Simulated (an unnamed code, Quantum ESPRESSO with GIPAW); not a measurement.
**NaOH: from the crystal structure to its NMR spectrum**

Wanted: NMR shieldings and quadrupolar couplings for each site of NaOH.

Calculated with Quantum ESPRESSO with GIPAW 8.0dev (patched build); DFT, PBEsol, plane-wave PAW (pslibrary 1.0.0 recipes), scalar-relativistic, GIPAW; a patched development version of the program.

Most raw output is cut from this account.

### 1. The starting structure

It takes space group Pbcm (No. 57, orthorhombic). Conventional cell: a = 3.126 Å, b = 5.867 Å, c = 6.104 Å, α = 90.00°, β = 90.00°, γ = 90.00°. Nearest to Na lie 6 O at 2.33 to 2.52 Å and 4 H at 2.37 to 2.39 Å. O has 3 H at 0.98 to 2.42 Å and 6 Na at 2.33 to 2.52 Å nearest. Nearest to H lie 3 O at 0.98 to 2.42 Å and 4 Na at 2.37 to 2.39 Å. Farther neighbours and most contacts between anions are not listed.

Structure file:

```cif
data_structure
_symmetry_space_group_name_H-M 'P 1'
_symmetry_Int_Tables_number 1
_cell_length_a 3.1259
_cell_length_b 5.8671
_cell_length_c 6.1043
_cell_angle_alpha 90.000
_cell_angle_beta 90.000
_cell_angle_gamma 90.000
_cell_volume 111.96
loop_
_atom_site_label
_atom_site_type_symbol
_atom_site_fract_x
_atom_site_fract_y
_atom_site_fract_z
_atom_site_occupancy
Na1 Na 0.84108 0.25000 0.50000 1
Na2 Na 0.15892 0.75000 0.00000 1
Na3 Na 0.15892 0.75000 0.50000 1
Na4 Na 0.84108 0.25000 0.00000 1
O5 O 0.70513 0.92756 0.25000 1
O6 O 0.29487 0.07244 0.75000 1
O7 O 0.70513 0.57244 0.75000 1
O8 O 0.29487 0.42756 0.25000 1
H9 H 0.44731 0.02269 0.25000 1
H10 H 0.55269 0.97731 0.75000 1
H11 H 0.44731 0.47731 0.75000 1
H12 H 0.55269 0.52269 0.25000 1
```

The cell is a computed entry of the Materials Project; it need not be the form that is stable at ambient conditions.

This structure had its atoms relaxed beforehand (DFT, PBEsol, plane-wave PAW (pslibrary 1.0.0 recipes), Quantum ESPRESSO with GIPAW), starting from the database entry, since shieldings follow bond lengths closely.

### 2. Ground state

First the ground state. The response equations take the occupied wavefunctions as exact, so conv_thr is set much tighter than for an energy. No empty states are asked for: the response is solved without them. The mesh has a spacing of 0.36 Å⁻¹ at most. The PAW files were made with ld1.x from the pslibrary 1.0.0 recipes, with GIPAW reconstruction switched on.

The input, scf.in:

```
&control
  calculation = 'scf'
  prefix = 'x'
  outdir = './tmp/'
  pseudo_dir = './'
/
&system
  ibrav = 0
  nat = 12
  ntyp = 3
  ecutwfc = 75
  ecutrho = 450
  nbnd = 32
/
&electrons
  conv_thr = 1.0d-10
  mixing_beta = 0.7
  electron_maxstep = 100
/
ATOMIC_SPECIES
  Na 22.990 Na.pbesol-spn-kjpaw_psl.1.0.0-gipaw.UPF
  O 15.999 O.pbesol-n-kjpaw_psl.1.0.0-gipaw.UPF
  H 1.008 H.pbesol-kjpaw_psl.1.0.0-gipaw.UPF
CELL_PARAMETERS angstrom
  3.12594678 0.00000000 0.00000000
  0.00000000 5.86711262 0.00000000
  0.00000000 0.00000000 6.10433792
ATOMIC_POSITIONS crystal
  Na 0.84107580 0.25000000 0.50000000
  Na 0.15892420 0.75000000 0.00000000
  Na 0.15892420 0.75000000 0.50000000
  Na 0.84107580 0.25000000 0.00000000
  O 0.70512600 0.92756419 0.25000000
  O 0.29487400 0.07243581 0.75000000
  O 0.70512600 0.57243581 0.75000000
  O 0.29487400 0.42756419 0.25000000
  H 0.44730538 0.02268569 0.25000000
  H 0.55269462 0.97731431 0.75000000
  H 0.44730538 0.47731431 0.75000000
  H 0.55269462 0.52268569 0.25000000
K_POINTS automatic
  6 3 3 1 1 1
```

Run with:

```bash
mpirun -np 4 pw.x -nk 4 -in scf.in > scf.out
```

It converged in 22 cycles to an estimated accuracy of 6e-11 Ry, on 12 irreducible k-points.

### 3. Magnetic response

A uniform field breaks periodicity, so gipaw.x applies it as a wave of small q and takes the limit. It solves for the first-order states, builds the induced current and gets the field at each nucleus by Biot–Savart; the PAW spheres add what the smooth waves miss near the nuclei. pawproj makes the reconstruction use the PAW data sets' own projectors.

The input, nmr.in:

```
&inputgipaw
  job = 'nmr'
  prefix = 'x'
  tmp_dir = './tmp/'
  restart_mode = 'from_scratch'
  verbosity = 'low'
  q_gipaw = 0.01
  spline_ps = .true.
  conv_threshold = 1.0d-11
  use_nmr_macroscopic_shape = .false.
  pawproj(1) = .true.
  pawproj(2) = .true.
  pawproj(3) = .true.
/
```

Run with:

```bash
mpirun -np 4 gipaw.x -in nmr.in > nmr.out
```

The f-sum rule is met to 0.0042 of 53.5 (0.008 %). Converged shieldings require that this miss be small, but a small miss does not prove them.

From the symmetric part of each tensor, with principal values σ11 ≤ σ22 ≤ σ33: σ_iso is their mean, the span is σ33 − σ11 and the skew 3(σ_iso − σ22)/span. (gipaw.x prints an anisotropy in another convention.)

| site | atom no. | atoms in cell | σ_iso (ppm) | span (ppm) | skew |
| --- | --- | --- | --- | --- | --- |
| Na | 1 | 4 | 512.4 | 8.4 | 0.49 |
| O | 5 | 4 | 246.1 | 52.2 | 0.34 |
| H | 9 | 4 | 22.36 | 16.60 | 0.74 |

The macroscopic shape term is switched off. For a spherical sample the valence susceptibility of this run would add about 8 ppm to every site, a rough estimate, since the susceptibility converges slowly and lacks part of the PAW terms. Differences within the crystal don't depend on it, but shieldings of different compounds can't be compared to better than a few ppm without it.

In this run the largest span is that of O (site symmetry m), with principal values 222.9, 240.2 and 275.1 ppm. On O the most shielded direction lies along its short bond to H. On H the most shielded direction lies along its short bond to O.

How the isotropic values are made up (ppm). The core part is that of the free atom's core; bare is the current of the smooth valence states; the last two are what the PAW spheres add to the diamagnetic and the paramagnetic current:

| site | core | bare | reconstruction, dia | reconstruction, para |
| --- | --- | --- | --- | --- |
| Na | 376.7 | 122.4 | 108.1 | -94.7 |
| O | 270.5 | 68.9 | 17.6 | -110.9 |
| H | 0.0 | 21.3 | 1.0 | 0.0 |

### 4. Electric field gradients

2H, 23Na and 17O have a quadrupole moment, which couples to the field gradient and broadens the lines. The gradient is a property of the ground-state density and needs no response; it is taken from a second code that counts the whole PAW charge. C_Q = eQV_zz/h, with Q = 0.00285783 barn for 2H, 0.104 barn for 23Na, -0.02558 barn for 17O.

This step: DFT, PBEsol, plane-wave PAW, default files (PAW set soft_2), scalar-relativistic, field gradients (unnamed code), on the same atoms.

The input, input.yaml:

```yaml
crystal:
  lattice:
    - [3.12594678, 0.0, 0.0]
    - [0.0, 5.86711262, 0.0]
    - [0.0, 0.0, 6.10433792]
  atoms:
    - { symbol: Na, position: [0.8410758043, 0.25, 0.5] }
    - { symbol: Na, position: [0.1589241957, 0.75, 0.0] }
    - { symbol: Na, position: [0.1589241957, 0.75, 0.5] }
    - { symbol: Na, position: [0.8410758043, 0.25, 0.0] }
    - { symbol: O, position: [0.7051259958, 0.927564187, 0.25] }
    - { symbol: O, position: [0.2948740042, 0.072435813, 0.75] }
    - { symbol: O, position: [0.7051259958, 0.572435813, 0.75] }
    - { symbol: O, position: [0.2948740042, 0.427564187, 0.25] }
    - { symbol: H, position: [0.4473053782, 0.0226856945, 0.25] }
    - { symbol: H, position: [0.5526946218, 0.9773143055, 0.75] }
    - { symbol: H, position: [0.4473053782, 0.4773143055, 0.75] }
    - { symbol: H, position: [0.5526946218, 0.5226856945, 0.25] }
kpoints:
  mp_grid: { grid: [6, 3, 3] }
scf:
  occupations: { method: fixed }
hamiltonian:
  xc: pbesol
  pseudopotentials: { kind: paw, frozen_core: stored }
output:
  forces: false
  stress: false
  efg:
    quadrupole_moments_barn: { Na: 0.104, O: -0.02558, H: 0.00285783 }
```

Run with:

```bash
dft run input.yaml --threads 4 --pin off --max-ram 8192MiB --backend cpu --events-out ev --progress --plain --runs-dir out
```

Wall time 1.2 s (4 threads); peak memory 0.4 GiB; 3 s of CPU time.

Among nuclei of half-integer spin the second-order effect is largest for 17O on O (spin 5/2, C_Q -8.22 MHz): at 9.4 T it moves the centre of gravity of the MAS line by -138 ppm from δ_iso, and by a quarter of that at twice the field, by δ_Q = −(3/40)(C_Q/ν0)²(1 + η²/3)[I(I+1) − 3/4]/[I²(2I−1)²] × 10⁶ ppm with ν0 = 54.3 MHz.

### 5. NMR parameters by site

Spectra are read against a reference compound, and shifts rise as shieldings fall. A slope other than one corrects for the functional's tendency to overstate or understate differences of shielding. For ¹H and ⁷Li, with little paramagnetic shielding, slope and scatter come mostly from geometry, vibration and the shape term.

Shifts follow from reference lines fitted to measured solids with this functional and these files. 1H: δ = (29.97 − σ) / 1.233, zero at TMS, fitted to 10 measured values, from Ca(BH4)2, Ca(OH)2, CsH2PO4, LiBH4, LiH, MgH2, NaH and NH4H2PO4, with a scatter of 0.56 ppm r.m.s. (this compound left out), with σ taken with the shape term of a sphere (8.2 ppm here). Kinds of site that fitted badly were split off after the misses were seen, so the scatter is that of the points kept.

Covalently bonded atoms count as neighbours within 1.18 times the sum of their radii. Otherwise a cation's neighbours lie within 1.2 times its shortest bond (1.3 for large cations, each anion's radius taken off where they differ), and an anion's are the cations that count it.

| site | atom no. | atoms in cell | surroundings | bonds (Å) | δ_iso (ppm) | C_Q (MHz) | η_Q |
| --- | --- | --- | --- | --- | --- | --- | --- |
| Na | 1 | 4 | NaO6 | 2.33 to 2.52 | - | -0.74 | 0.29 |
| O | 5 | 4 | hydroxyl; 7 neighbours | 0.98 to 2.52 | - | -8.22 | 0.03 |
| H | 9 | 4 | bound to O, H bond to O at 2.39 Å | 0.980 | -0.44 | 0.277 | 0.01 |

Simulated spectrum, 1H MAS at 100 kHz, 14.1 T (600.3 MHz), lines broadened by 0.5 ppm; rigid lattice, with dipolar and J couplings left out: a single narrow line at -0.44 ppm.

Simulated spectrum: 17O fast MAS, 20 T (115.5 MHz), central transition to second order, lines broadened by 1.5 ppm; the axis counts ppm from the isotropic position of O, as −Δσ; rigid lattice, with dipolar and J couplings and satellite transitions left out.

offset (ppm), intensity and a bar:
```
     -1.6       0.00 
     -4.2       0.00 
     -6.8       0.01 
     -9.4       0.10 ###
    -11.6       1.00 ##############################
    -11.8       0.98 #############################
    -14.3       0.52 ################
    -16.9       0.40 ############
    -19.3       0.35 ###########
    -21.9       0.32 ##########
    -24.4       0.30 #########
    -26.8       0.29 #########
    -29.4       0.28 ########
    -32.0       0.28 ########
    -34.6       0.28 ########
    -36.9       0.29 #########
    -39.5       0.32 #########
    -42.1       0.36 ###########
    -44.5       0.45 #############
    -47.0       0.77 #######################
    -49.6       0.08 ##
    -52.0       0.06 ##
    -54.6       0.05 #
    -57.2       0.05 #
    -59.7       0.04 #
    -62.1       0.04 #
    -64.7       0.04 #
    -67.3       0.04 #
    -69.6       0.04 #
    -72.2       0.04 #
    -74.8       0.04 #
    -77.2       0.00 
    -79.8       0.00 
    -82.3       0.00 
    -84.7       0.00
```

Most prominent maxima (ppm: height): -11.6: 1.00, -47.0: 0.77.

### 6. Result

Each row names what was changed: another mesh tests the sampling of the zone.

Changes of σ_iso (ppm) against the run above (PBEsol, cutoffs 75 and 450 Ry, mesh 6×3×3).

| run | f-sum miss | Na | O | H |
| --- | --- | --- | --- | --- |
| mesh 8×4×4 | 0.0071 | -0.2 | -1.9 | -0.00 |

### 7. Summary of results

```json
{
  "1H shift": "-0.44 ppm",
  "2H size of C_Q": "0.277 MHz",
  "23Na shielding without shape term": "512.4 ppm",
  "23Na size of C_Q": "0.74 MHz",
  "17O shielding without shape term": "246.1 ppm",
  "17O size of C_Q": "8.22 MHz"
}
```

**Reading.** 1H has one site (bound to O, H bond to O at 2.39 Å), with isotropic shift -0.44 ppm. Going to mesh 8×4×4 changes no isotropic shielding by more than 2 ppm, a first measure of the error left in that respect. A higher cutoff was not carried through on these files. Hydrogen's values are less sure: spans of ¹H carry errors of some ppm on PAW files, the bulk susceptibility matters on its narrow scale, and it is treated as a fixed classical nucleus at 0 K. In PBE checks against another PAW code, field gradients made this way came out (cores as stored) 4 to 9 % larger on O (three silicas and corundum) and 6 % smaller on Al (corundum alone). This build of gipaw.x prints that it is not audited and that its numbers are no references by themselves. It also reports spline_ps as false although the input sets it; why was not traced. The field gradients use PAW files made for PBE.

[Logs are printed without paths, hosts, clocks, repeated set-up lines and the standing remarks that a program may print on its own settings, such as how far it seeks lower states.]

[Hosts, paths, dates, database ids (printed as entryN), source tags and the programs' standing remarks are cut or masked in the printed files.]

[Where no reference line passes its bar on scatter, no shift is given, so a measured shift of this compound may stand uncompared.]
